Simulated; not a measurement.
# BaTiO3: what the settings do to the optical spectrum

Aim: to see which settings the spectrum of BaTiO3 depends on, and what each costs.

Main program and level: unnamed code; DFT, PBE, plane-wave PAW, default files, scalar-relativistic, independent-particle optical response without local fields.

In doubt: masses and optical values from hybrid runs of this build are listed as unsure, which bears on optical spectra.

**1. The starting structure**

Symmetry: Pm-3m, No. 221, cubic system. Conventional cell: a = 4.006 Å, b = 4.006 Å, c = 4.006 Å, α = 90.00°, β = 90.00°, γ = 90.00°. Nearest to Ba lie 12 O at 2.83 Å. Nearest to Ti lie 6 O at 2.00 Å. O has 2 Ti at 2.00 Å and 4 Ba at 2.83 Å nearest. Farther neighbours and most contacts between anions are not listed.

**2. Spectrum**

The spectrum is a sum over vertical transitions between filled and empty bands at the fixed density, so many empty bands are needed.

Input file input.yaml:

```yaml
crystal:
  lattice:
    - [4.006, 0.0, 0.0]
    - [0.0, 4.006, 0.0]
    - [0.0, 0.0, 4.006]
  atoms:
    - { symbol: Ba, position: [0.5, 0.5, 0.5] }
    - { symbol: Ti, position: [0.0, 0.0, 0.0] }
    - { symbol: O, position: [0.0, 0.0, 0.5] }
    - { symbol: O, position: [0.0, 0.5, 0.0] }
    - { symbol: O, position: [0.5, 0.0, 0.0] }
kpoints:
  mp_grid: { grid: [6, 6, 6] }
scf:
  occupations: { method: fixed }
hamiltonian:
  xc: pbe
  pseudopotentials: { kind: paw }
output:
  optics:
    e_range: [0, 20]
    de: 0.05
    sigma: 0.1
    nscf_kmesh: { grid: [6, 6, 6] }
    bands: { spectra_wanted_up_to: 20 }
```

Run with:

```console
$ dft run input.yaml --threads 4 --pin off --max-ram 8192MiB --backend cpu --events-out ev --progress --plain --runs-dir out
```

Numbers of over 12 decimals in the logs are rounded to 6 here.

Log:

```text
[...]
Crystal: 5 atoms, lattice volume = 64.288 Å³
Basis set: ecut = 420 eV, 1237 PW (Γ)
Bands: 25, of which v1, the nominal top of the filled ones, is band 20 counted from 1 (19 counted from 0)
[...]
Space group: Pm-3m (ITA 221), of the structure as read, at distance tolerance 4.0e-5 Å
k-points: 20 of 216
[...]
preconditioner: auto → Resta (q_TF=auto, 2.521 Å⁻¹)  ε∞=5.9  [insulator: Δε(μ)=1.791 eV  Ē_g=11.812 eV  n_scr=18 (ndim 8)  ℏωp=26.2 eV  f_vac=0.000  ε∞_Penn≈5.9]
[...]
SCF 1 converged in 9 iterations: F = -10159.562211 eV  dr2 = 1.75e-12
[...]
SCF converged after 9 iterations
Free energy (F): -10159.562211 eV
[...]
Fermi energy:    10.266221 eV
[...]
(head of the table of spectra)
# eps_inf(xx yy zz) = 6.835519 6.835519 6.835519
# eps_inf_bands = all
# eps_inf_summed_bands(xx yy zz) = 6.755895 6.755895 6.755895
# eps_inf_completed(xx yy zz) = 6.835519 6.835519 6.835519
# k_sum = mesh_cells
# eps2_relative_error = 0.0012
# eps_inf_relative_error = 0.0039
# f_sum_n_eff(xx yy zz) = 26.481753 26.481753 26.481753 of n_electrons = 40.000000
# f_sum_n_eff_momentum_only(xx yy zz) = 23.097170 23.097170 23.097170
# n_bands = 56
# n_bands_set_by = photon_energy
# valid_up_to_ev = 26.979142
# evaluated_top_ev = 87.950000
# all_electron_strengths = true
# band_completion = completed
# lanczos_steps = 7
# wanted_up_to_ev = 20.000000
# change_inside_cells = 0.0009 (estimated)
```

The job ended after 14 s (4 threads of Intel Xeon Platinum 8259CL at 2.50GHz (Skylake/Cascade Lake), shared host; peak memory 0.87 GiB; 51 s of CPU time).

Read-outs, printed or worked out from the files:

```
electronic dielectric constant ε∞, mean over x, y and z (by symmetry where fewer were run)                                                          : 6.836
absorption onset, first axis (α over 10⁴ cm⁻¹, or the direct gap if that lies higher)                                                               : 1.933 eV
main peak of Im epsilon, first axis                                                                                                                 : 4.251 eV
centre of weight of the strongest loss peak in the window                                                                                           : 13.36 eV
photocurrent from vertical transitions in a film 500 nm thick on a perfect mirror (two passes), AM1.5G, no front reflection, all carriers collected : 15.83 mA/cm²
least direct gap on the mesh                                                                                                                        : 1.913 eV
bands summed                                                                                                                                        : 56
spectra valid up to                                                                                                                                 : 26.98 eV
program's estimate of the k-sum error in Im epsilon                                                                                                 : 0.12 %
electrons in the f-sum                                                                                                                              : 26.48
```

The Im ε, any direction by photon energy; read off at these points:

```csv
photon energy (eV),"Im ε, any direction"
1.0,0
2.0,0.578
3.0,4.12
4.0,9.59
4.2,9.67
5.0,3.56
6.0,2.52
7.0,4.64
8.0,3.83
8.8,5.41
9.0,4.80
10.0,4.71
11.0,3.58
12.0,2.68
13.0,1.17
14.0,0.768
15.0,0.446
16.0,1.16
17.0,2.10
18.0,4.14
19.0,5.05
20.0,2.22
```

The most distinct maxima of the Im ε, any direction lie at 4.25, 7.00, 8.80 and 19.05 eV, the highest at 4.25 eV. 

**3. Base functional on a coarse mesh, 5×5×5**

A hybrid is affordable only on a coarse mesh and without interpolation, so the base functional is run as a yardstick in that way too.

input.yaml, the sections that differ from step 2:

```yaml
kpoints:
  mp_grid: { grid: [4, 4, 4] }
scf:
  occupations: { method: fixed }
  n_extra_bands: 18
output:
  optics:
    e_range: [0, 12]
    de: 0.05
    sigma: 0.2
    nscf_kmesh: { grid: [5, 5, 5] }
    kdotp_interpolation: "off"
    bands: scf
# crystal, hamiltonian: as in step 2
```

Log:

```text
[...]
Crystal: 5 atoms, lattice volume = 64.288 Å³
Basis set: ecut = 420 eV, 1237 PW (Γ)
Bands: 38, of which v1, the nominal top of the filled ones, is band 20 counted from 1 (19 counted from 0)
[...]
k-points: 10 of 64
[...]
SCF 1 converged in 10 iterations: F = -10159.545871 eV  dr2 = 5.55e-14
[...]
SCF converged after 10 iterations
Free energy (F): -10159.545871 eV
[...]
Fermi energy:    10.270377 eV
[...]
(head of the table of spectra)
# eps_inf(xx yy zz) = 6.630657 6.630657 6.630657
# eps_inf_bands = summed_by_request
# eps_inf_summed_bands(xx yy zz) = 6.630657 6.630657 6.630657
# k_sum = mesh_points (output.optics.kdotp_interpolation: off)
# eps_inf_relative_error = 0.0702
# f_sum_n_eff(xx yy zz) = 18.396815 18.396815 18.396815 of n_electrons = 40.000000
# f_sum_n_eff_momentum_only(xx yy zz) = 16.325215 16.325215 16.325215
# n_bands = 38
# valid_up_to_ev = 11.129295
# evaluated_top_ev = 70.800000
# all_electron_strengths = true
```

It took 2.5 s on 4 threads; peak memory 0.4 GiB; 6.8 s of CPU time.

Numbers from this step:

| Quantity | Value |
| --- | --- |
| electronic dielectric constant ε∞, mean over x, y and z (by symmetry where fewer were run) | 6.631 |
| centre of weight of the strongest loss peak in the window | 5.763 eV |
| least direct gap on the mesh | 1.896 eV |
| bands summed | 38 |
| spectra valid up to | 11.13 eV |
| electrons in the f-sum | 18.40 |

The sum runs over mesh points 0.31 Å⁻¹ apart with no interpolation, so peaks are partly noise of the mesh, and static values can be far off.

The runs together. The Im ε by photon energy; read off at these points:

| photon energy (eV) | base run | base functional on a coarse mesh, 5×5×5 |
| --- | --- | --- |
| 1.00 | 0 | 0 |
| 1.50 | 0 | 0.0180 |
| 2.00 | 0.578 | 1.83 |
| 2.50 | 2.53 | 3.19 |
| 3.00 | 4.12 | 2.19 |
| 3.50 | 6.42 | 8.54 |
| 4.00 | 9.59 | 8.94 |
| 4.20 | 9.67 | 10.7 |
| 4.25 | 9.84 | 10.6 |
| 4.50 | 5.57 | 6.20 |
| 5.00 | 3.56 | 4.50 |
| 5.50 | 2.77 | 5.44 |
| 6.00 | 2.52 | 1.26 |
| 6.50 | 4.08 | 3.35 |
| 7.00 | 4.64 | 2.48 |
| 7.50 | 3.59 | 4.57 |
| 8.00 | 3.83 | 2.28 |
| 8.50 | 5.06 | 7.28 |
| 8.80 | 5.41 | 6.04 |
| 9.00 | 4.80 | 4.53 |
| 9.50 | 4.09 | 4.72 |
| 10.00 | 4.71 | 4.98 |
| 10.50 | 4.44 | 3.30 |
| 11.00 | 3.58 | 4.29 |
| 11.50 | 2.75 | - |
| 12.00 | 2.68 | - |
| 12.50 | 1.35 | - |
| 13.00 | 1.17 | - |
| 13.50 | 0.999 | - |
| 14.00 | 0.768 | - |
| 14.50 | 0.399 | - |
| 15.00 | 0.446 | - |
| 15.50 | 1.27 | - |
| 16.00 | 1.16 | - |
| 16.50 | 1.31 | - |
| 17.00 | 2.10 | - |
| 17.50 | 2.72 | - |
| 18.00 | 4.14 | - |
| 18.50 | 4.65 | - |
| 19.00 | 5.05 | - |
| 19.50 | 3.04 | - |
| 20.00 | 2.22 | - |

ε∞ goes from 6.84 to 6.63 and the least direct gap goes from 1.91 to 1.90 eV, in 18 % of the base run's time. The lines are 0.2 eV wide here and 0.1 eV there, which moves peaks by itself. This run lacks the estimate for the higher bands; the summed bands alone gave 6.76 in the other.

**4. Hybrid HSE06**

A hybrid functional mixes in exact exchange, which opens the gap towards quasiparticle values at a higher cost.

This step: DFT, HSE06, plane-wave PAW, default files, scalar-relativistic, independent-particle optical response without local fields.

input.yaml: that of step 3 with these lines changed.

```diff
@@ -17,3 +17,3 @@
 hamiltonian:
-  xc: pbe
+  xc: hse06
   pseudopotentials: { kind: paw }
@@ -25,3 +25,2 @@
     nscf_kmesh: { grid: [5, 5, 5] }
-    kdotp_interpolation: "off"
     bands: scf
```

Log:

```text
[...]
Crystal: 5 atoms, lattice volume = 64.288 Å³
Basis set: ecut = 420 eV, 1237 PW (Γ)
Bands: 38, of which v1, the nominal top of the filled ones, is band 20 counted from 1 (19 counted from 0)
[...]
k-points: 10 of 64
[...]
SCF 4 converged in 6 iterations: F = -10163.423067 eV  dr2 = 4.23e-13
[...]
Free energy (F): -10163.423067 eV
[...]
Fermi energy:    9.247704 eV
[...]
(head of the table of spectra)
# eps_inf(xx yy zz) = 4.673932 4.673932 4.673932
# eps_inf_bands = summed_by_request
# eps_inf_summed_bands(xx yy zz) = 4.673932 4.673932 4.673932
# k_sum = mesh_points (a hybrid's exchange is known at the k-points alone)
# f_sum_n_eff(xx yy zz) = 20.876699 20.876699 20.876699 of n_electrons = 40.000000
# f_sum_n_eff_momentum_only(xx yy zz) = 14.591015 14.591015 14.591015
# n_bands = 38
# valid_up_to_ev = 11.925610
# evaluated_top_ev = 77.500000
# all_electron_strengths = true
```

Run time: 5.9 min. Hardware: 4 threads; peak memory 1.4 GiB; 21 min of CPU time.

Read-outs, printed or worked out from the files:

```
electronic dielectric constant ε∞, mean over x, y and z (by symmetry where fewer were run) : 4.674
centre of weight of the strongest loss peak in the window                                  : 7.256 eV
least direct gap on the mesh                                                               : 3.275 eV
spectra valid up to                                                                        : 11.93 eV
electrons in the f-sum                                                                     : 20.88
```

The sum runs over mesh points 0.31 Å⁻¹ apart with no interpolation, so peaks are partly noise of the mesh and static values carry its error.

The Im ε has structure finer than the step of the table below, so its rows give means over 0.25 eV, whole bins alone (the curve runs from 0 to 11.1 eV). Peaks (eV: height): yardstick 4.200: 10.7, 5.050: 4.58, 5.500: 5.44, 6.300: 5.61, 7.300: 5.70, 8.550: 7.31, 10.000: 4.98; hybrid HSE06 5.150: 7.76, 5.850: 8.67, 6.500: 4.17, 6.950: 4.88, 7.900: 4.79, 8.950: 5.15, 10.350: 7.15.

The runs together. Im ε against photon energy; means over each step:

| photon energy (eV) | yardstick | hybrid HSE06 |
| --- | --- | --- |
| 1.25 | 2.1e-4 | 0 |
| 1.50 | 0.0397 | 0 |
| 1.75 | 0.593 | 0 |
| 2.00 | 1.86 | 0 |
| 2.25 | 2.67 | 0 |
| 2.50 | 2.97 | 0 |
| 2.75 | 2.07 | 0.00198 |
| 3.00 | 2.29 | 0.102 |
| 3.25 | 4.31 | 0.564 |
| 3.50 | 8.31 | 1.25 |
| 3.75 | 9.45 | 1.28 |
| 4.00 | 9.16 | 1.77 |
| 4.25 | 10.1 | 1.27 |
| 4.50 | 6.31 | 1.67 |
| 4.75 | 3.34 | 2.99 |
| 5.00 | 4.23 | 5.91 |
| 5.25 | 3.61 | 7.46 |
| 5.50 | 4.88 | 6.69 |
| 5.75 | 2.12 | 7.87 |
| 6.00 | 1.55 | 6.83 |
| 6.25 | 4.83 | 3.47 |
| 6.50 | 3.52 | 3.89 |
| 6.75 | 2.06 | 3.24 |
| 7.00 | 2.70 | 4.35 |
| 7.25 | 5.27 | 1.43 |
| 7.50 | 4.57 | 0.769 |
| 7.75 | 2.50 | 3.06 |
| 8.00 | 2.41 | 3.95 |
| 8.25 | 4.80 | 2.06 |
| 8.50 | 7.04 | 1.71 |
| 8.75 | 6.36 | 3.53 |
| 9.00 | 4.58 | 4.88 |
| 9.25 | 4.01 | 3.30 |
| 9.50 | 4.53 | 1.60 |
| 9.75 | 3.80 | 2.08 |
| 10.00 | 4.77 | 4.47 |
| 10.25 | 4.40 | 6.64 |
| 10.50 | 3.35 | 6.25 |
| 10.75 | 3.11 | 4.00 |

Against “base functional on a coarse mesh, 5×5×5”: ε∞ goes from 6.63 to 4.67, the least direct gap goes from 1.90 to 3.27 eV and the centre of weight of the strongest loss peak goes from 5.76 to 7.26 eV, at 139 times that run's time.

**5. Functional LDA**

Another local or semilocal functional on the same cell shows how much of the result is the choice of functional.

This step: DFT, LDA, plane-wave PAW, default files, scalar-relativistic, independent-particle optical response without local fields.

input.yaml: that of step 4 with these lines changed.

```diff
@@ -12,8 +12,7 @@
 kpoints:
-  mp_grid: { grid: [4, 4, 4] }
+  mp_grid: { grid: [6, 6, 6] }
 scf:
   occupations: { method: fixed }
-  n_extra_bands: 18
 hamiltonian:
-  xc: hse06
+  xc: lda
   pseudopotentials: { kind: paw }
@@ -21,6 +20,6 @@
   optics:
-    e_range: [0, 12]
+    e_range: [0, 20]
     de: 0.05
-    sigma: 0.2
-    nscf_kmesh: { grid: [5, 5, 5] }
-    bands: scf
+    sigma: 0.1
+    nscf_kmesh: { grid: [6, 6, 6] }
+    bands: { spectra_wanted_up_to: 20 }
```

Log:

```text
[...]
Crystal: 5 atoms, lattice volume = 64.288 Å³
Basis set: ecut = 420 eV, 1237 PW (Γ)
Bands: 25, of which v1, the nominal top of the filled ones, is band 20 counted from 1 (19 counted from 0)
[...]
k-points: 20 of 216
[...]
SCF 1 converged in 10 iterations: F = -9904.391602 eV  dr2 = 3.87e-13
[...]
SCF converged after 10 iterations
Free energy (F): -9904.391602 eV
[...]
Fermi energy:    9.884184 eV
[...]
(head of the table of spectra)
# eps_inf(xx yy zz) = 7.040067 7.040067 7.040067
# eps_inf_bands = all
# eps_inf_summed_bands(xx yy zz) = 6.960832 6.960832 6.960832
# eps_inf_completed(xx yy zz) = 7.040067 7.040067 7.040067
# k_sum = mesh_cells
# eps2_relative_error = 0.0012
# eps_inf_relative_error = 0.0039
# f_sum_n_eff(xx yy zz) = 26.510548 26.510548 26.510548 of n_electrons = 40.000000
# f_sum_n_eff_momentum_only(xx yy zz) = 23.234068 23.234068 23.234068
# n_bands = 56
# n_bands_set_by = photon_energy
# valid_up_to_ev = 26.752359
# evaluated_top_ev = 87.100000
# all_electron_strengths = true
# band_completion = completed
# lanczos_steps = 7
# wanted_up_to_ev = 20.000000
# change_inside_cells = 0.0009 (estimated)
```

The job ended after 14 s (4 threads; peak memory 0.88 GiB).

This step gave:

* electronic dielectric constant ε∞, mean over x, y and z (by symmetry where fewer were run): 7.040
* absorption onset, first axis (α over 10⁴ cm⁻¹, or the direct gap if that lies higher): 1.845 eV
* main peak of Im epsilon, first axis: 4.237 eV
* centre of weight of the strongest loss peak in the window: 13.37 eV
* photocurrent from vertical transitions in a film 500 nm thick on a perfect mirror (two passes), AM1.5G, no front reflection, all carriers collected: 18.07 mA/cm²
* least direct gap on the mesh: 1.824 eV
* bands summed: 56
* spectra valid up to: 26.75 eV
* electrons in the f-sum: 26.51

The runs together. Im ε against photon energy; read off at these points:

```
photon energy (eV)  base run  functional LDA
              1.50         0               0
              2.00     0.578           0.956
              2.50      2.53            3.21
              3.00      4.12            4.57
              3.50      6.42            6.66
              4.00      9.59            9.75
              4.25      9.84            9.76
              4.50      5.57            5.11
              5.00      3.56            3.55
              5.50      2.77            2.77
              6.00      2.52            2.60
              6.50      4.08            4.13
              7.00      4.64            4.80
              7.50      3.59            4.05
              8.00      3.83            4.15
              8.50      5.06            5.08
              8.80      5.41            5.62
              9.00      4.80            4.77
              9.50      4.09            4.14
             10.00      4.71            4.81
             10.50      4.44            4.46
             11.00      3.58            3.60
             11.50      2.75            2.96
             12.00      2.68            2.70
             12.50      1.35            1.39
             13.00      1.17            1.20
             13.50     0.999            1.05
             14.00     0.768           0.832
             14.50     0.399           0.392
             15.00     0.446           0.888
             15.50      1.27            1.52
             16.00      1.16            1.22
             16.50      1.31            1.45
             17.00      2.10            2.19
             17.50      2.72            3.07
             18.00      4.14            4.26
             18.50      4.65            4.16
             19.00      5.05            4.93
             19.50      3.04            2.63
             20.00      2.22            1.81
```

ε∞ goes from 6.84 to 7.04, the least direct gap goes from 1.91 to 1.82 eV, the onset goes from 1.93 to 1.85 eV and the main peak goes from 4.25 to 4.24 eV, at about the same cost.

(Continued in part 2 of 2.)

[Logs are printed without paths, hosts, clocks, repeated set-up lines and the standing remarks that a program may print on its own settings, such as how far it seeks lower states.]

[Hosts, paths, dates, database ids (printed as entryN), source tags and the programs' standing remarks are cut or masked in the printed files.]
